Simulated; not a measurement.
# The substitutional impurity Hf_Sr in SrO (Fm-3m) at charge 0, part 2 of 2

How does the lattice of SrO (Fm-3m) respond to Hf_Sr at charge 0, and which states lie at the filling edge? The model is a cell of 54 host atoms with 1 Sr taken out and 1 Hf put in.

Plane-wave PAW DFT, r2SCAN; relaxation and single points of a defect supercell.

So far: The structure; Geometry, r2SCAN.

### 3. Single point on the relaxed structure

Level of this step: plane-wave PAW DFT, r2SCAN; single point of a neutral defect supercell on the structure relaxed with r2SCAN; PAW set soft_1.

Defect states can disperse in a cell of this size, so the energy is taken again at a 2×2×2 shifted mesh, on the relaxed structure. This run also reports how far each state near the gap is spread.

The sampling is now a 2×2×2 shifted mesh.

q0.point/input.yaml reads:

```yaml
crystal:
  checkpoint: "../q0.relax.run"
  host: checkpoint
basis:
  ecutwfc: 500
  xc_grid: 2
hamiltonian:
  xc: r2scan
  pseudopotentials: { kind: paw, paw: { folder: soft_1 } }
kpoints:
  mp_grid: { grid: [2, 2, 2], shift: [0.5, 0.5, 0.5] }
scf:
  occupations: { method: fermi_dirac, width: 0.01 }
  max_iter: 100
output:
  forces: true
  eigenvalues: true
  charged_corrections:
    epsilon: 3.86
    static_epsilon: 21.43
    defect_position: [0.5, 0.5, 0.5]
  eigenstates: { localisation: true }
  populations: true
  band_densities: [{ bands: [v1, v1] }, { bands: [c1, c1] }]
  write_density: true
  write_potential: true
  volumetric_format: npy
checkpoint:
  read: "../q0.relax.run"
  write: "../q0.point.run"
  compress: false
  write_wavefunctions: false
  write_every: 100000
```

Launch:

```sh
$ dft run input.yaml --threads 4 --pin off --max-ram 15073MiB --backend cpu --events-out ev --progress --plain --runs-dir out
```

Numbers of over 12 decimals in the logs are rounded to 6 here.

Log:

```text
[...]
crystal.checkpoint: the structure is that of <dir>, a `relax` run, at its step 16: its result, under r2scan at a charge of 0 e; 54 atoms read, 0 with a starting moment; crystal.structure_sha256 for this input is
[...]
Crystal: 54 atoms, lattice volume = 927.516 Å³
Basis set: ecut = 500 eV, 23505 PW (Γ), exchange–correlation on 160×160×160 points (8 copies of the dense FFT grid, shifted against one another)
Bands: 278, of which v1, the nominal top of the filled ones, is band 224 counted from 1 (223 counted from 0)
Symmetry: 1 space group operations
[...]
k-points: 4 of 8 (time reversal used)
[...]
SCF iter   8: F=-123607.799662 eV  HF=-123607.799662 eV  |F-HF|=2.52e-8  |Δ(HF+E_count)|=   7.33e-8  Δρ=1.51e-6  dr2=1.99e-8  dr2_τ=2.54e-9  ethr=2.23e-11  ⟨swp⟩=23.0  Hψ=11384  notcnv=0
SCF 1 converged in 8 iterations: F = -123607.799662 eV  dr2 = 1.99e-8
  Residual-converged pass: ⟨swp⟩=2.0  Hψ=1156  notcnv=0  max |occ|·‖R‖ = 6.8e-9 eV (tolerance 1.0e-8 eV)  dr2=1.99e-8  dr2_τ=2.54e-9  dr2_onsite=2.05e-8  max |Δocc| = 9.6e-14
[...]
SCF converged after 8 iterations
Free energy (F): -123607.799662 eV
[...]
Internal energy: -123607.797750 eV  (E = F + TS)
E sigma→0 (E₀):  -123607.798706 eV
Entropy (-TS):   -0.001912 eV (-0.035 meV/atom)
Fermi energy:    11.797260 eV
[...]
--- Forces (eV/Å), atoms counted from 1 ---
  atom   1  Sr    -0.00805800    -0.01162098     0.00286744
  atom   2  O     -0.00187570     0.00352282    -0.00423740
  [... 24 atoms left out ...]
  atom  27  Hf     0.00135161     0.00547210     0.00135637
  [... 2 atoms left out ...]
  atom  30  O     -0.01926969     0.07148494    -0.02377371
  atom  31  Sr     0.01921922    -0.01938708     0.01725520
  [... 1 atom left out ...]
  atom  33  Sr    -0.08123442     0.07688427     0.08564844
  atom  34  O      0.03382675     0.00102022     0.00128019
  [... 1 atom left out ...]
  atom  36  O     -0.01859861    -0.03543226     0.01431036
  [... 8 atoms left out ...]
  atom  45  Sr     0.03203824     0.08610629    -0.07943164
  atom  46  O      0.01952032    -0.03630017     0.05243949
  [... 1 atom left out ...]
  atom  48  O      0.03843613    -0.01956393    -0.07275745
  [... 3 atoms left out ...]
  atom  52  O     -0.05169825    -0.00035912     0.02904841
  [... 2 atoms left out ...]
  max |Σ_I F_I| component: 5.89e-3 eV/Å
--- Band table (eV) ---
[...]
[... further k-points left out ...]
--- Löwdin populations: 54 sites ---
  site symbol       q [e]
     0     Sr      8.3306
     1      O      7.3579
  [... 24 atoms left out ...]
    26     Hf     24.7772
  [... 2 atoms left out ...]
    29      O      7.1514
    30     Sr      8.3219
  [... 1 atom left out ...]
    32     Sr      8.3240
    33      O      7.1525
  [... 1 atom left out ...]
    35      O      7.1543
  [... 8 atoms left out ...]
    44     Sr      8.3237
    45      O      7.1543
  [... 1 atom left out ...]
    47      O      7.1547
  [... 3 atoms left out ...]
    51      O      7.1512
  [... 2 atoms left out ...]
  spilling = 0.020271 (of n_electrons = 448.000000)
--- Band densities, each state counted as filled ---
  window                                       electrons  max residual (eV)  cut levels
  bands: [v1, v1]                               2.000000             3.6e-9           0
  bands: [c1, c1]                               2.000000             4.9e-4           0
```

Run time: 85 s. Hardware: 4 threads of Intel Xeon 6975P-C (Granite Rapids), shared host; peak memory 6 GiB; 4.8 min of CPU time.

Reading the cycles: dr2 is the Hartree energy of the density residual (eV), the measure of convergence; HF is the Harris–Foulkes estimate of the energy, which meets the free energy F at convergence.

Under r2SCAN at a 2×2×2 shifted mesh the largest force component on this structure is 0.13 eV/Å, so it isn't at rest in these settings.

States next to the filling edge at the first k-point, on the run's own zero (eigenstates.tsv). The participation number counts the atoms that a state is spread over, of 54; bands count from 0.

```csv
spin,band,energy (eV),occupation,participation,largest share on,share
both,218,7.503,2.00,15.0,O28,0.14
both,219,7.512,2.00,17.2,O10,0.11
both,220,7.515,2.00,13.7,O28,0.14
both,221,7.591,2.00,18.7,O28,0.08
both,222,7.597,2.00,18.8,O28,0.09
both,223,11.767,1.91,44.7,Sr17,0.04
both,224,11.827,0.10,44.8,Sr49,0.04
both,225,11.891,0.00,44.2,Sr17,0.04
both,226,12.163,0.00,49.7,Sr49,0.03
both,227,12.327,0.00,47.6,Sr51,0.03
both,228,12.352,0.00,46.4,Sr3,0.03
```

Under r2SCAN at the first k-point of a 2×2×2 shifted mesh, the highest filled state is spread over 45 of 54 atoms, and the lowest empty one, 0.06 eV above it, is spread over 45 of 54 atoms.

Löwdin populations of the atoms near the centre, and their excess over far atoms of the same element, which can also hold differences between inequivalent host sites (the log counts sites from 0):

```csv
atom,distance from the centre (Å),electrons,excess
Hf27,0.01,24.777,-
O52,2.16,7.151,-0.216
O36,2.17,7.154,-0.213
O34,2.17,7.152,-0.215
O48,2.18,7.155,-0.212
O30,2.18,7.151,-0.216
O46,2.19,7.154,-0.213
Sr33,3.62,8.324,-0.004
```

Smooth density of the highest filled band in the ac plane at fractional y = 0.500, through the centre, with atoms of Sr and Hf within 0.45 Å of it.

Values in units of 1e-3 Å⁻³, 13 rows by 16 columns, each cell a mean:
```
1.8 1.9 2.0 2.1 2.0 2.1 2.2 2.4 2.4 2.0 1.6 2.3 3.7 2.6 1.7 1.7
1.9 2.3 1.2 2.6 2.1 2.1 3.4 2.2 2.3 2.3 1.8 2.2 2.3 1.8 2.6 1.9
1.7 2.2 2.2 3.9 2.7 1.3 1.8 3.9 3.1 3.3 2.3 2.2 2.6 1.9 2.7 2.0
1.7 1.9 2.2 2.5 1.8 1.1 1.2 1.8 2.9 2.4 2.5 2.7 2.4 2.8 3.3 2.0
1.9 2.5 2.2 1.3 1.0 1.3 2.7 3.4 1.6 0.9 1.3 2.6 3.4 2.2 2.0 2.0
2.0 3.0 3.6 2.8 1.2 1.8 5.6 8.9 6.0 2.0 0.9 1.6 4.0 3.1 2.0 1.9
2.0 2.5 1.1 4.0 2.6 1.2 4.0 6.6 6.6 6.4 1.8 1.5 4.2 1.1 2.1 2.1
1.6 1.9 2.5 3.8 2.7 1.0 1.1 3.6 8.6 6.2 2.1 0.9 1.4 3.5 3.7 1.8
1.7 1.6 2.0 2.6 2.8 1.9 1.0 1.1 2.0 2.3 1.3 0.8 1.1 2.7 4.2 3.0
3.3 2.6 2.6 2.6 2.6 3.1 3.1 2.9 3.0 1.1 0.9 1.7 3.3 3.7 4.7 4.0
2.6 3.2 0.8 2.3 2.4 2.2 3.6 2.6 3.1 2.7 2.0 2.4 4.0 1.9 4.2 2.9
1.5 1.9 2.7 2.5 3.2 2.1 1.8 2.3 1.9 3.5 4.0 4.2 5.1 2.8 2.3 1.8
1.6 1.7 2.0 2.1 1.9 1.9 2.0 2.1 2.3 1.8 2.4 3.7 3.9 2.5 1.7 1.8
```
Columns run along a (10.9 Å), rows up along c (10.9 Å). Atoms in or near the plane, at fractional coordinates: Sr at (0.17, 0.17), Sr at (0.17, 0.50), Sr at (0.17, 0.83), Sr at (0.50, 0.17), Hf at (0.50, 0.50), Sr at (0.50, 0.83), Sr at (0.83, 0.17), Sr at (0.83, 0.50), Sr at (0.83, 0.84).

Smooth density of the lowest empty band in the ac plane at fractional y = 0.500, through the centre, with atoms of Sr and Hf within 0.45 Å of it.

Values in units of 1e-3 Å⁻³, 13 rows by 16 columns, each cell a mean:
```
2.2 2.1 1.5 2.6 3.0 2.6 1.7 1.2 1.4 1.3 1.5 2.4 3.1 2.0 1.3 1.6
1.4 2.2 1.3 4.0 3.2 3.0 4.1 1.9 1.7 1.9 1.5 2.3 2.8 1.3 1.9 1.3
2.1 3.2 2.6 3.6 2.3 1.2 1.5 2.7 2.3 4.0 2.2 1.7 2.1 1.6 3.0 2.4
2.5 3.1 2.5 2.2 2.2 1.0 0.9 1.2 1.6 1.6 2.3 2.2 1.7 2.2 2.9 2.2
1.7 3.0 2.4 0.9 0.9 1.5 2.5 2.8 0.8 0.3 0.9 2.3 2.8 1.7 1.6 1.4
1.3 2.2 3.2 2.1 1.0 2.2 6.6 8.0 2.8 0.5 0.4 1.2 3.7 3.0 1.8 1.5
1.6 2.0 1.2 3.5 2.1 1.0 3.7 5.0 5.5 6.6 1.8 1.4 3.8 1.1 1.8 1.6
1.4 1.5 2.3 3.9 1.9 0.4 0.2 1.3 7.1 6.3 2.5 1.0 1.3 2.7 3.2 1.6
1.8 1.6 1.4 1.9 2.3 1.5 0.6 0.5 1.6 1.9 1.2 1.0 0.9 2.4 4.2 3.2
3.2 2.9 2.6 1.7 1.9 2.6 3.0 2.0 2.1 0.9 0.8 2.1 4.3 3.4 4.8 4.1
2.5 2.7 0.9 2.0 2.1 1.9 3.7 2.9 2.3 2.5 2.0 2.4 4.4 1.9 4.1 2.9
1.3 1.4 1.9 3.0 2.9 1.7 1.6 1.8 1.2 3.2 4.0 4.3 5.1 2.5 2.7 1.9
1.9 1.2 1.2 2.4 2.4 1.5 1.2 1.3 1.3 1.4 2.5 3.6 3.5 2.0 1.8 2.4
```
Columns run along a (10.9 Å), rows up along c (10.9 Å). Atoms in or near the plane, at fractional coordinates: Sr at (0.17, 0.17), Sr at (0.17, 0.50), Sr at (0.17, 0.83), Sr at (0.50, 0.17), Hf at (0.50, 0.50), Sr at (0.50, 0.83), Sr at (0.83, 0.17), Sr at (0.83, 0.50), Sr at (0.83, 0.84).

Valence density in the ac plane at fractional y = 0.500, through the centre, with atoms of Sr and Hf within 0.45 Å of it. It is the smooth field of the valence electrons, not physical close to the nuclei.

Ten steps, logarithmic in the rise over the least value, from '0' (0 e/Å³) to '9' (41 e/Å³), each cell a mean:
```
0000000000000000000000000000000
0012210000001221100000022210000
0023432100001343310000134432000
0023434310001343431000024333200
0002344320000234442000013444310
0000233320000013332100001233210
0000001100000000111000000011100
0000000000000000000000000000000
0000000000000000000000000000000
0012210000001221000000012210000
0023432100001467510000133432000
0013434310001489951000024333200
0002344320000268962000013444310
0000233320000013542000001233210
0000001100000000111000000011100
0000000000000000000000000000000
0000000000000000000000000000000
0012210000001222100000012210000
0023432100001344310000134432000
0023434310001343431000024333200
0002344320000134442100013444310
0000233310000012332100001233210
0000001100000000111000000011100
0000000000000000000000000000000
```
Columns run along a (10.9 Å), rows up along c (10.9 Å). Atoms in or near the plane, at fractional coordinates: Sr at (0.17, 0.17), Sr at (0.17, 0.50), Sr at (0.17, 0.83), Sr at (0.50, 0.17), Hf at (0.50, 0.50), Sr at (0.50, 0.83), Sr at (0.83, 0.17), Sr at (0.83, 0.50), Sr at (0.83, 0.84).

From the caveats of place-levels on the r2SCAN run of this state at a 2×2×2 shifted mesh, each cut to its opening words:

- charge 0: a band-filling correction moves a carrier to the host's band edge, which changes its energy by -0.069 eV
- charge 0: its alignment with the host at atomic sites is doubtful: the cell is too small to show whether the defect's potential has decayed: take a larger one

### 4. What came out

| Item | Value |
| --- | --- |
| charge | 0 |
| total moment | none, the run has no spin polarisation |
| energy gained in the first finished relaxation of this state as set up | 2.82 eV, from the randomly displaced start |
| largest displacement from the ideal sites | 0.41 Å |
| neighbours of Hf27 | O 2.17, O 2.17, O 2.18, O 2.18, O 2.18, O 2.18 Å |
| move of Hf27 off its site | 0.00 Å |
| highest filled state at the first k-point | spread over 45 of 54 atoms |
| lowest empty state at the first k-point | 0.06 eV above it, spread over 45 of 54 atoms |

What this shows: At charge 0 the cell relaxes by 2.82 eV from its start (a figure that depends in part on that start) in its first finished relaxation; after the last one (r2SCAN) atoms stand up to 0.41 Å from the ideal sites; at the first k-point the highest filled state is spread over 45 of 54 atoms and the lowest empty one lies 0.06 eV above it. place-levels (r2SCAN) holds charge 0 at 0 μB (lowest) and 2 μB (0.29 eV over the lowest), and puts (+1/0) at 3.86 eV (with band filling) (no change of the lowest state) and (0/−1) at 3.80 eV (with band filling) (no change of the lowest state) above the valence top, with a gap of 3.80 eV. The energy fell by 2.818 eV from the randomly displaced start; against the sites as typed, O52 ends farthest off, by 0.41 Å, once the mean shift is taken out. Under r2SCAN at a 2×2×2 shifted mesh, the place-levels run that reads this state adds a band-filling term of -0.07 eV, which it does where it finds carriers beyond a band edge of the host. Limits: r2SCAN makes the gap too small and tends to spread out bound carriers; spin–orbit coupling, which can matter with heavy atoms, is left out; force components of up to 0.13 eV/Å remain in a run at the final settings.

[Logs are printed without paths, hosts, clocks, repeated set-up lines and the standing remarks that a program may print on its own settings, such as how far it seeks lower states.]

[Hosts, paths, dates, database ids (printed as entryN), source tags and the programs' standing remarks are cut or masked in the printed files.]

[A defect's name tells the site on which it was built; relaxed atoms can leave that site.]

[For some hosts the program warned that the k-mesh of the response run may be too coarse for force constants and the static dielectric constant; such warnings are not shown here.]
